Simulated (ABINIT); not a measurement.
Two runs on SiO2 (P6_222).

The database entry behind the starting cell is an old determination (1926), so it need not match the best structure at ambient conditions.

```xyz
9
Lattice="5.0130 0.0000 0.0000 -2.5065 4.3414 0.0000 0.0000 0.0000 5.4700" Properties=species:S:1:pos:R:3 pbc="T T T"
Si    1.2533    2.1707    1.8233
Si   -1.2533    2.1707    3.6467
Si    2.5065    0.0000    0.0000
O    -1.0252    3.4861    4.5583
O     1.4813    0.8553    0.9117
O     0.0000    1.7105    2.7350
O     3.5317    0.8553    4.5583
O     1.0252    3.4861    0.9117
O     2.5065    2.6309    2.7350
```

The cell and positions come from the Crystallography Open Database and are kept as given unless a step says otherwise.

The first (ABINIT, G0W0 on LDA, norm-conserving files, 3×3×2 mesh, 187 bands, screening to 106.1 eV, Godby-Needs plasmon pole) moved the gap on the mesh from 5.37 eV to 8.24 eV.

What gap does the second give (ABINIT, evGW on LDA, norm-conserving files, 3×3×2 mesh, 187 bands, screening to 106.1 eV, Godby-Needs plasmon pole, carried to self-consistency)?

9.38 eV, that is +1.14 eV from the first. Updating W too weakens the screening and widens the gap further.

The 3×3×2 mesh is coarse for this cell, which bears on the long-range parts of exchange and screening.

In the updated screening the q = 0 part is built from Kohn-Sham bands under a rigid shift, the other q from the quasiparticle levels.

Wall times in the study that this comes from, which may hold more runs than are used here (ABINIT, LDA, SiO2, 9 atoms, cutoff 36 Ha), all on 4 MPI ranks of Arm Neoverse V1, shared host:

| run | k-mesh | bands | screening cutoff | frequencies | runs | wall time |
| --- | --- | --- | --- | --- | --- | --- |
| SCF | 6×6×4 | – | – | – | 1 | 83 s |
| states at fixed density | 3×3×2 | 205 | – | – | 1 | 2.8 min |
| screening | 3×3×2 | 187 | 3.9 Ha | plasmon pole | 1 | 2 min |
| G0W0 self-energy | 3×3×2 | 187 | 3.9 Ha | plasmon pole | 1 | 18 s |
| screening, one cycle | 3×3×2 | 187 | 3.9 Ha | plasmon pole | 6 | 60 to 69 s each |
| evGW self-energy, one cycle | 3×3×2 | 187 | 3.9 Ha | plasmon pole | 3 | 6.1 to 6.2 min each |

Each time is that of one step. Some steps read the files of earlier runs, which need not all be listed here.

[Paths, hosts, dates, memory and timing lines, banners, echoed tables and standing remarks are left out of the program output.]

[Logs are printed without paths, hosts, clocks, repeated set-up lines and the standing remarks that a program may print on its own settings, such as how far it seeks lower states.]

[Runs of the session that timed out or met a known fault of the program may be left out.]

[Hosts, paths, dates, database ids (printed as entryN), source tags and the programs' standing remarks are cut or masked in the printed files.]

[G0W0 gaps are taken among the corrected bands and points alone; a level outside them can change the order at an edge.]

[Where the unnamed code stands beside ABINIT at settings called matched, ABINIT's density can come from a denser mesh and the files from another edition; pairs whose starting gaps differed by over 0.03 eV were left out, so agreement reads better than it is.]
